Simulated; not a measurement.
# CaTl (Pm-3m): vibrational entropy S against temperature, fitted and tested on a withheld row

System: CaTl (Pm-3m), 1 Ca and 1 Tl in the cell. Cell as run: a = 3.819, b = 3.819, c = 3.819 Å, angles 90.0, 90.0, 90.0°, 2 atoms. From the study “CaTl (Pm-3m): from the cell to its phonons”.

Method: DFT PBEsol, scalar-relativistic, plane waves, PAW; PAW set soft_1. Settings shared by all rows: cutoff 420 eV, 12×12×12 k-mesh, 4×4×4 q-mesh, Methfessel-Paxton occupations, smearing width 0.2 eV, PAW set soft 1. The phonon runs are without spin polarisation, although the cell has an odd electron count. Spin-orbit coupling is left out, which can matter for the heavy elements here. These are harmonic frequencies at zero temperature: anharmonic shifts, linewidths and thermal expansion are left out.

Harmonic thermodynamic functions per atom, from the density of states. Interpolated from a 4×4×4 q mesh.

Results; the value marked ? is withheld:

| temperature (K) | vibrational entropy S (J/mol-atom/K) |
| --- | --- |
| 0 | 0.00 |
| 50 | 11.13 |
| 100 | 23.25 |
| 200 | 38.76 |
| 300 | ? |
| 400 | 55.56 |
| 500 | 61.06 |
| 600 | 65.58 |
| 700 | 69.40 |
| 800 | 72.72 |
| 900 | 75.65 |
| 1000 | 78.27 |

**Question.** What vibrational entropy S should the row at temperature = 300 K hold? Fit a suitable law to the other rows.

**Law.** At high temperature the harmonic entropy is S = 3R [ln(T/θ₀) + 1] + b/T², with kθ₀ the geometric mean of ħω, so S − 3R ln T is a straight line in 1/T² (3R = 24.943 J/(mol K), T in K). Only rows from 300 K up are used. In symbols, S − 3R ln T = c0 + c1 (10⁴/T²), with vibrational entropy S in J/mol-atom/K.

**Fit.** Least squares on 7 rows: the means are 0.026951 for 10⁴/T² and -93.9862 for S − 3R ln T; the sums about the means are Sxx = 0.00210642 and Sxy = 0.00577492. So c1 = Sxy/Sxx = 2.7416 and c0 = -93.9862 − c1 × 0.026951 = -94.06.

| temperature (K) | 10⁴/T² | S − 3R ln T | computed | fit | computed − fit |
| --- | --- | --- | --- | --- | --- |
| 400 | 0.0625 | -93.8875 | 55.56 | 55.559 | 0.001 |
| 500 | 0.04 | -93.9535 | 61.06 | 61.063 | -0.003 |
| 600 | 0.027778 | -93.9812 | 65.58 | 65.577 | 0.003 |
| 700 | 0.020408 | -94.0062 | 69.40 | 69.402 | -0.002 |
| 800 | 0.015625 | -94.0169 | 72.72 | 72.720 | 0.000 |
| 900 | 0.012346 | -94.0249 | 75.65 | 75.649 | 0.001 |
| 1000 | 0.01 | -94.0329 | 78.27 | 78.270 | 0.000 |

The intercept is 3R (1 − ln θ₀), so θ₀ = exp(1 − c0/3R) = 118 K, or 82 cm⁻¹.

**Prediction.** At temperature = 300 K, 10⁴/T² = 0.11111, the fit gives S − 3R ln T = -93.7554, so the law predicts 48.516 J/mol-atom/K. The computed value is 48.51 J/mol-atom/K, within one unit of its last digit of the prediction. The row lies beyond the fitted rows, so this is an extrapolation.

The run (DFPT phonons, PBEsol, CaTl, 2 atoms, k-mesh 12×12×12, cutoff 420 eV, q-mesh 4×4×4) took 4 min on 4 threads of Intel Xeon Platinum 8488C (Sapphire Rapids), shared host.

[Hosts, paths, dates, database ids (printed as entryN), source tags and the programs' standing remarks are cut or masked in the printed files.]
